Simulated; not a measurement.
**V_O in SnO2 (P4_2/mnm), charge 0**

How does the lattice of SnO2 (P4_2/mnm) respond to V_O at charge 0, and which states lie at the filling edge? The model is a cell of 72 host atoms with 1 O taken out.

Main program and level: unnamed code; plane-wave PAW DFT, PBEsol; relaxation and single points of a defect supercell.

### 1. Starting point

The cell holds 71 atoms: 24 Sn and 47 O. Cell: a = 9.537 Å, b = 9.538 Å, c = 9.634 Å, α = 90.0°, β = 90.0°, γ = 90.0°. It derives from SnO2 (space group P4_2/mnm). Nearest the centre at fractional (0.403, 0.597, 0.500): Sn25 at 2.07 Å, Sn67 at 2.07 Å, Sn61 at 2.07 Å, O46 at 2.61 Å, O68 at 2.92 Å, O62 at 2.92 Å, O32 at 2.92 Å, O27 at 2.92 Å.

Structure file:

```xyz
71
Lattice="9.5366 0.0000 0.0000 0.0000 9.5379 0.0000 0.0000 0.0000 9.6341" Properties=species:S:1:pos:R:3 pbc="T T T"
Sn    2.3841    2.3845    1.6057
Sn    0.0000    0.0000    0.0000
O     1.4603    1.4609    0.0000
O     3.8444    0.9235    1.6057
O     0.9239    3.8454    1.6057
O     3.3080    3.3080    0.0000
Sn    2.3841    2.3845    4.8171
Sn    0.0000    0.0000    3.2114
O     1.4603    1.4609    3.2114
O     3.8444    0.9235    4.8171
O     0.9239    3.8454    4.8171
O     3.3080    3.3080    3.2114
Sn    2.3841    2.3845    8.0284
Sn    0.0000    0.0000    6.4228
O     1.4603    1.4609    6.4228
O     3.8444    0.9235    8.0284
O     0.9239    3.8454    8.0284
O     3.3080    3.3080    6.4228
Sn    2.3841    7.1534    1.6057
Sn    0.0000    4.7689    0.0000
O     1.4603    6.2299    0.0000
O     3.8444    5.6925    1.6057
O     0.9239    8.6143    1.6057
O     3.3080    8.0770    0.0000
Sn    2.3841    7.1534    4.8171
Sn    0.0000    4.7689    3.2114
O     1.4603    6.2299    3.2114
O     0.9239    8.6143    4.8171
O     3.3080    8.0770    3.2114
Sn    2.3841    7.1534    8.0284
Sn    0.0000    4.7689    6.4228
O     1.4603    6.2299    6.4228
O     3.8444    5.6925    8.0284
O     0.9239    8.6143    8.0284
O     3.3080    8.0770    6.4228
Sn    7.1524    2.3845    1.6057
Sn    4.7683    0.0000    0.0000
O     6.2286    1.4609    0.0000
O     8.6127    0.9235    1.6057
O     5.6921    3.8454    1.6057
O     8.0763    3.3080    0.0000
Sn    7.1524    2.3845    4.8171
Sn    4.7683    0.0000    3.2114
O     6.2286    1.4609    3.2114
O     8.6127    0.9235    4.8171
O     5.6921    3.8454    4.8171
O     8.0763    3.3080    3.2114
Sn    7.1524    2.3845    8.0284
Sn    4.7683    0.0000    6.4228
O     6.2286    1.4609    6.4228
O     8.6127    0.9235    8.0284
O     5.6921    3.8454    8.0284
O     8.0763    3.3080    6.4228
Sn    7.1524    7.1534    1.6057
Sn    4.7683    4.7689    0.0000
O     6.2286    6.2299    0.0000
O     8.6127    5.6925    1.6057
O     5.6921    8.6143    1.6057
O     8.0763    8.0770    0.0000
Sn    7.1524    7.1534    4.8171
Sn    4.7683    4.7689    3.2114
O     6.2286    6.2299    3.2114
O     8.6127    5.6925    4.8171
O     5.6921    8.6143    4.8171
O     8.0763    8.0770    3.2114
Sn    7.1524    7.1534    8.0284
Sn    4.7683    4.7689    6.4228
O     6.2286    6.2299    6.4228
O     8.6127    5.6925    8.0284
O     5.6921    8.6143    8.0284
O     8.0763    8.0770    6.4228
```

Screening for the image-charge correction: ε∞ = (4.60, 4.60, 4.91), ε0 = (13.48, 13.48, 10.41), from a response run on this crystal (DFPT, PBEsol) at that run's own cell.

The cell's shortest repeat is 9.5 Å.

### 2. Relaxation, PBEsol

Random displacements of about 0.05 Å break the site symmetry at the start, so that the relaxation can reach a distorted minimum if there is one. Forces are taken at one point at (¼, ¼, ¼).

q0.relax/input.yaml

```yaml
crystal:
  lattice:
    - [4.76829321, 0.0, 0.0]
    - [0.0, 4.76893569, 0.0]
    - [0.0, 0.0, 3.21137958]
  atoms:
    - { symbol: Sn, position: [0.5, 0.5, 0.5] }
    - { symbol: Sn, position: [0.0, 0.0, 0.0] }
    - { symbol: O, position: [0.3062512, 0.30634092, 0.0] }
    - { symbol: O, position: [0.8062512, 0.19365908, 0.5] }
    - { symbol: O, position: [0.1937488, 0.80634092, 0.5] }
    - { symbol: O, position: [0.6937488, 0.69365908, 0.0] }
  supercell: [2, 2, 3]
  defects: [{ vacancy: 27 }]
basis:
  ecutwfc: 420
  xc_grid: 2
hamiltonian:
  xc: pbesol
  pseudopotentials: { kind: paw, paw: { folder: soft_1 }, xc_functional: pbe }
kpoints:
  mp_grid: { grid: [1, 1, 1], shift: [0.25, 0.25, 0.25] }
scf:
  occupations: { method: fixed }
  max_iter: 60
output:
  forces: true
  charged_corrections: { epsilon: [4.6, 4.6, 4.91], static_epsilon: [13.48, 13.48, 10.41] }
relax:
  f_tol: 0.02
  max_steps: 80
  random_displacement: { amplitude: 0.05, seed: 6389 }
checkpoint:
  write: "../q0.relax.run"
  compress: false
  write_wavefunctions: true
  write_every: 100000
```

Command:

```sh
$ dft run input.yaml --threads 4 --pin off --max-ram 15073MiB --backend cpu --events-out ev --progress --plain --runs-dir out
```

Numbers of over 12 decimals in the logs are rounded to 6 here.

Output:

```text
[... repeated set-up lines and file paths are left out, and long positions are rounded to six places ...]
Engine: dft, aarch64-unknown-linux-gnu
Pseudopotentials: kind: paw
Pseudopotential: Sn, paw, valence charge 14, recommended cutoff 420 eV (normal), soft_1/Sn.paw
Pseudopotential: O, paw, valence charge 6, recommended cutoff 420 eV (normal), soft_1/O.paw
Functional definition: PBEsol
  exchange = pbesol_x
  correlation = pbesol_c
Crystal: 71 atoms, lattice volume = 876.309 Å³
Basis set: ecut = 420 eV, 17113 PW (Γ), exchange–correlation on 128×128×144 points (8 copies of the dense FFT grid, shifted against one another)
Bands: 380, of which v1, the nominal top of the filled ones, is band 309 counted from 1 (308 counted from 0)
Symmetry: 1 space group operations
k-points: 1
Non-local potential: Sn, projectors of the file, l = 0: 2, l = 1: 2, l = 2: 2, l = 3: 1
Non-local potential: O, projectors of the file, l = 0: 2, l = 1: 2, l = 2: 1
PAW form: soft (Blöchl's): semilocal exchange-correlation on the pseudo side does not see the compensation charge
PAW frozen core: Sn, regenerated for the run's functional, and the local potential with it (the file was generated under x = pbe(κ = 0.804, μ = 0.219515), c = pbe(β = 0.066725))
PAW frozen core: O, regenerated for the run's functional, and the local potential with it (the file was generated under x = pbe(κ = 0.804, μ = 0.219515), c = pbe(β = 0.066725))
PAW one-centre angular grid: Sn, 590 points (default); XC on 64 Gauss nodes
PAW one-centre angular grid: O, 110 points (default); XC on 64 Gauss nodes
Initial density: superposition of atomic densities (chi_scale 0.1, normalization cell, long waves kept (reshape's long-wave potential 0.25 eV rms))
Initial wavefunctions: pseudopotential atomic-orbital guess
Functional: x = pbesol(κ = 0.804, μ = 0.123457), c = pbesol(β = 0.046)
SCF iter   1: F=—  HF=-169161.553638 eV  |F-HF|=—  |Δ(HF+E_count)|=         —  Δρ=6.75e-2  dr2=2.98e1  ethr=3.10e-3  ⟨swp⟩=4.0  Hψ=1220  notcnv=0  defer=68
preconditioner: auto → Resta (q_TF=auto, 2.574 Å⁻¹)  ε∞=3.5  [insulator: Δε(μ)=1.642 eV  Ē_g=19.731 eV  n_scr=250 (ndim 8)  ℏωp=31.2 eV  f_vac=0.000  ε∞_Penn≈3.5]
SCF iter   2: F=—  HF=-169155.795453 eV  |F-HF|=—  |Δ(HF+E_count)|=    5.76e0  Δρ=3.43e-2  dr2=5.46e0  ethr=3.10e-3  ⟨swp⟩=3.0  Hψ=724  notcnv=0  defer=68
SCF iter   3: F=—  HF=-169155.057285 eV  |F-HF|=—  |Δ(HF+E_count)|=   7.38e-1  Δρ=1.02e-2  dr2=8.72e-1  ethr=8.83e-4  ⟨swp⟩=3.0  Hψ=628  notcnv=0  defer=68
SCF iter   4: F=—  HF=-169154.967514 eV  |F-HF|=—  |Δ(HF+E_count)|=   8.98e-2  Δρ=2.33e-3  dr2=3.62e-2  ethr=1.41e-4  ⟨swp⟩=2.0  Hψ=474  notcnv=0  defer=69
SCF iter   5: F=—  HF=-169154.986710 eV  |F-HF|=—  |Δ(HF+E_count)|=   1.92e-2  Δρ=1.22e-3  dr2=1.07e-2  ethr=5.86e-6  ⟨swp⟩=2.0  Hψ=465  notcnv=0  defer=69
SCF iter   6: F=—  HF=-169154.987797 eV  |F-HF|=—  |Δ(HF+E_count)|=   1.09e-3  Δρ=5.44e-4  dr2=2.17e-3  ethr=1.73e-6  ⟨swp⟩=2.0  Hψ=493  notcnv=0  defer=69
SCF iter   7: F=—  HF=-169154.989637 eV  |F-HF|=—  |Δ(HF+E_count)|=   1.84e-3  Δρ=1.58e-4  dr2=2.00e-4  ethr=3.50e-7  ⟨swp⟩=2.0  Hψ=435  notcnv=0  defer=65
SCF iter   8: F=—  HF=-169154.989697 eV  |F-HF|=—  |Δ(HF+E_count)|=   5.96e-5  Δρ=6.98e-5  dr2=3.71e-5  ethr=3.24e-8  ⟨swp⟩=2.0  Hψ=503  notcnv=0  defer=67
SCF iter   9: F=-169154.989698 eV  HF=-169154.989697 eV  |F-HF|=6.58e-7  |Δ(HF+E_count)|=   6.51e-7  Δρ=1.37e-5  dr2=1.58e-6  ethr=1.62e-9  ⟨swp⟩=4.0  Hψ=1144  notcnv=0
SCF 1 converged in 9 iterations: F = -169154.989698 eV  dr2 = 1.58e-6
  greatest PAW one-centre occupation: 0.997 electrons in one spin orbital (limit 2), on the Sn atom at site 13 (counted from 0), in its partial waves of l = 2
relax step   1: F+E_penalty+E_count = -169154.98969810 eV  Δ(F+E_penalty+E_count) = +0.000e0 eV  max|allowed force component| = 2.053e0 eV/Å  Δτ_max = 0.0000 Å  (9 SCF iters, dr2 threshold 1.00e-5 eV, accepted)
[... the SCF cycles and remarks between the steps are left out from here to the last step ...]
relax step   2: F+E_penalty+E_count = -169156.31657324 eV  Δ(F+E_penalty+E_count) = -1.327e0 eV  max|allowed force component| = 7.268e-1 eV/Å  Δτ_max = 0.0822 Å  (6 SCF iters, dr2 threshold 1.00e-4 eV, accepted)
relax step   3: F+E_penalty+E_count = -169156.56470079 eV  Δ(F+E_penalty+E_count) = -2.481e-1 eV  max|allowed force component| = 4.305e-2 eV/Å  Δτ_max = 0.0503 Å  (6 SCF iters, dr2 threshold 3.30e-5 eV, accepted)
relax step   4: F+E_penalty+E_count = -169156.56611971 eV  Δ(F+E_penalty+E_count) = -1.419e-3 eV  max|allowed force component| = 2.388e-2 eV/Å  Δτ_max = 0.0053 Å  (7 SCF iters, accepted)
relax step   5: F+E_penalty+E_count = -169156.56616498 eV  Δ(F+E_penalty+E_count) = -4.527e-5 eV  max|allowed force component| = 2.331e-2 eV/Å  Δτ_max = 0.0085 Å  (7 SCF iters, accepted)
SCF iter   1: F=—  HF=-169156.565686 eV  |F-HF|=—  |Δ(HF+E_count)|=         —  Δρ=5.90e-4  dr2=1.12e-3  ethr=1.45e-6  ⟨swp⟩=6.0  Hψ=1039  notcnv=0  defer=69
SCF iter   2: F=—  HF=-169156.565512 eV  |F-HF|=—  |Δ(HF+E_count)|=   1.74e-4  Δρ=2.93e-4  dr2=2.69e-4  ethr=1.81e-7  ⟨swp⟩=2.0  Hψ=435  notcnv=0  defer=69
SCF iter   3: F=—  HF=-169156.565496 eV  |F-HF|=—  |Δ(HF+E_count)|=   1.61e-5  Δρ=9.62e-5  dr2=6.78e-5  ethr=4.35e-8  ⟨swp⟩=2.0  Hψ=623  notcnv=0  defer=64
SCF iter   4: F=—  HF=-169156.566388 eV  |F-HF|=—  |Δ(HF+E_count)|=   8.93e-4  Δρ=3.04e-5  dr2=8.17e-6  ethr=1.10e-8  ⟨swp⟩=2.0  Hψ=493  notcnv=0  defer=64
SCF iter   5: F=—  HF=-169156.566388 eV  |F-HF|=—  |Δ(HF+E_count)|=   6.49e-7  Δρ=1.01e-5  dr2=8.60e-7  ethr=1.32e-9  ⟨swp⟩=2.0  Hψ=488  notcnv=0  defer=64
SCF iter   6: F=—  HF=-169156.566388 eV  |F-HF|=—  |Δ(HF+E_count)|=   1.55e-8  Δρ=4.93e-6  dr2=1.68e-7  ethr=1.39e-10  ⟨swp⟩=2.0  Hψ=496  notcnv=0  defer=64
SCF iter   7: F=-169156.566388 eV  HF=-169156.566388 eV  |F-HF|=5.85e-9  |Δ(HF+E_count)|=   3.24e-8  Δρ=1.58e-6  dr2=2.09e-8  ethr=1.62e-11  ⟨swp⟩=4.0  Hψ=1140  notcnv=0
SCF 6 converged in 7 iterations: F = -169156.566388 eV  dr2 = 2.09e-8
relax step   6: F+E_penalty+E_count = -169156.56638785 eV  Δ(F+E_penalty+E_count) = -2.229e-4 eV  max|allowed force component| = 1.970e-2 eV/Å  Δτ_max = 0.0089 Å  (7 SCF iters, accepted)
NSCF: frozen V_eff on 1 k-points
the band table was solved once a step of the walk had ended and its energy, with any forces and stress, was formed, with the checks that follow a solve (1659 applications of the Hamiltonian). They found nothing against the state; [...]
SCF converged after 7 iterations
Free energy (F): -169156.566388 eV
Harris-Foulkes:  -169156.566388 eV  (|F-HF|=5.85e-9)
Internal energy: -169156.566388 eV  (E = F + TS)
E sigma→0 (E₀):  -169156.566388 eV
Fermi energy:    10.049905 eV
--- Per-component energies (eV) ---
  E_band       = -1659.176350
  E_kinetic    = 12011.375970
  E_local      = -38547.010527  (includes V_loc(G=0)·N_el)
  E_nonlocal   = 6018.393728
  E_hartree    = 17488.313361
  E_xc         = -6292.325708
  E_vxc        = -6173.214850  (∫ρ·V_xc dr)
  E_paw        = -110589.350563  (= ΣΔE_a)
  E_vpaw       = -9945.394125  (= ΣTr[D̂ρ^β])
  E_aug_tail   = 0.045946  (compensation charges beyond the density's cutoff)
  E_ewald      = -49254.503275
  E_core_change = 8.494681  (= ΣΔE_core)
  E_smearing   = -0.000000  (= −TS)
  E_closure    = -0.000000  (closes the sum)
  Σ components = -169156.566388   (vs F -169156.566388, Δ=0.00e0)
--- Forces (eV/Å), atoms counted from 1 ---
  atom   1  Sn     0.00060968    -0.00709289     0.00421724
  atom   2  Sn     0.00031572    -0.00231240     0.00372127
  [... 15 atoms left out ...]
  atom  18  O     -0.00139457     0.00535595     0.00427807
  [... 6 atoms left out ...]
  atom  25  Sn     0.00185318     0.00213877    -0.00580300
  [... 1 atom left out ...]
  atom  27  O      0.00610578    -0.00250736     0.00060038
  [... 4 atoms left out ...]
  atom  32  O      0.00064608     0.00283072     0.00001859
  [... 2 atoms left out ...]
  atom  35  O     -0.00377417    -0.00123218     0.00055518
  [... 10 atoms left out ...]
  atom  46  O     -0.00055103     0.01562780     0.00581951
  [... 14 atoms left out ...]
  atom  61  Sn    -0.00471551    -0.00673326     0.01970097
  atom  62  O     -0.00701249    -0.00865458    -0.00348926
  [... 4 atoms left out ...]
  atom  67  Sn     0.01031482     0.00099114    -0.01662586
  atom  68  O      0.00010289     0.00269446    -0.00218162
  [... 3 atoms left out ...]
  max |Σ_I F_I| component: 6.35e-5 eV/Å
--- Band table (eV) ---
  k-point 0: bands = ["-11.8790", "-11.8377", "-11.8337", "-11.8145", [... 372 left out ...] "19.6392", "19.6990", "19.7677", "19.8242"]
--- Relaxed structure (6 steps of the walk, 6 accepted, 0 SCFs on fresh bases) ---
  F+E_penalty+E_count = -169156.56638785 eV   max|allowed force component| = 1.970e-2 eV/Å
  atoms:
    - { symbol: Sn, position: [0.249649, 0.249464, 0.167368] }
    - { symbol: Sn, position: [0.000465, -0.000883, 0.000709] }
    [... 15 atoms left out ...]
    - { symbol: O, position: [0.343955, 0.347874, 0.665921] }
    [... 6 atoms left out ...]
    - { symbol: Sn, position: [0.249286, 0.750197, 0.500790] }
    [... 1 atom left out ...]
    - { symbol: O, position: [0.157144, 0.648645, 0.334647] }
    [... 4 atoms left out ...]
    - { symbol: O, position: [0.157888, 0.647789, 0.666501] }
    [... 2 atoms left out ...]
    - { symbol: O, position: [0.351169, 0.842081, 0.666848] }
    [... 10 atoms left out ...]
    - { symbol: O, position: [0.597137, 0.401948, 0.500678] }
    [... 14 atoms left out ...]
    - { symbol: Sn, position: [0.497879, 0.501539, 0.335746] }
    - { symbol: O, position: [0.651550, 0.655756, 0.335532] }
    [... 4 atoms left out ...]
    - { symbol: Sn, position: [0.497716, 0.501934, 0.665533] }
    - { symbol: O, position: [0.652278, 0.655357, 0.665810] }
    [... 3 atoms left out ...]
```

Elapsed: 95 s, on 4 threads of Arm Neoverse V2, shared host; peak memory 2 GiB; 6 min of CPU time.

The steps of the relaxation:

```
step  energy less that of the first step (eV)  largest force component (eV/Å)
   1                                   0.0000                          2.0528
   2                                  -1.3269                          0.7268
   3                                  -1.5750                          0.0431
   4                                  -1.5764                          0.0239
   5                                  -1.5765                          0.0233
   6                                  -1.5767                          0.0197
```

The atoms that moved most (Å, from the sites as typed, ahead of the random displacement, the mean shift of all atoms taken out):

```
atom      dx      dy      dz  length
 O32   0.044  -0.045  -0.009   0.064
 O29   0.044  -0.044   0.009   0.063
 O35   0.039  -0.039  -0.005   0.056
 O27   0.037  -0.037   0.006   0.053
Sn67  -0.023   0.024  -0.018   0.038
 O62  -0.017   0.031   0.014   0.038
 O18  -0.029   0.016  -0.014   0.036
Sn61  -0.022   0.021   0.016   0.034
```

The largest force component ends at 0.0197 eV/Å, within the tolerance of 0.02 eV/Å. The energy fell by 1.58 eV, counted from the randomly displaced start.

Neighbours of the ideal centre at the end:

| atom | distance (Å) |
| --- | --- |
| Sn61 | 2.036 |
| Sn67 | 2.044 |
| Sn25 | 2.072 |
| O46 | 2.623 |
| O29 | 2.866 |
| O32 | 2.877 |
| O27 | 2.878 |
| O35 | 2.881 |
| O62 | 2.905 |
| O12 | 2.914 |
| O68 | 2.917 |
| O18 | 2.918 |

(Continued in part 2 of 2.)

[Logs are printed without paths, hosts, clocks, repeated set-up lines and the standing remarks that a program may print on its own settings, such as how far it seeks lower states.]

[Hosts, paths, dates, database ids (printed as entryN), source tags and the programs' standing remarks are cut or masked in the printed files.]

[A defect's name tells the site on which it was built; relaxed atoms can leave that site.]

[For some hosts the program warned that the k-mesh of the response run may be too coarse for force constants and the static dielectric constant; such warnings are not shown here.]
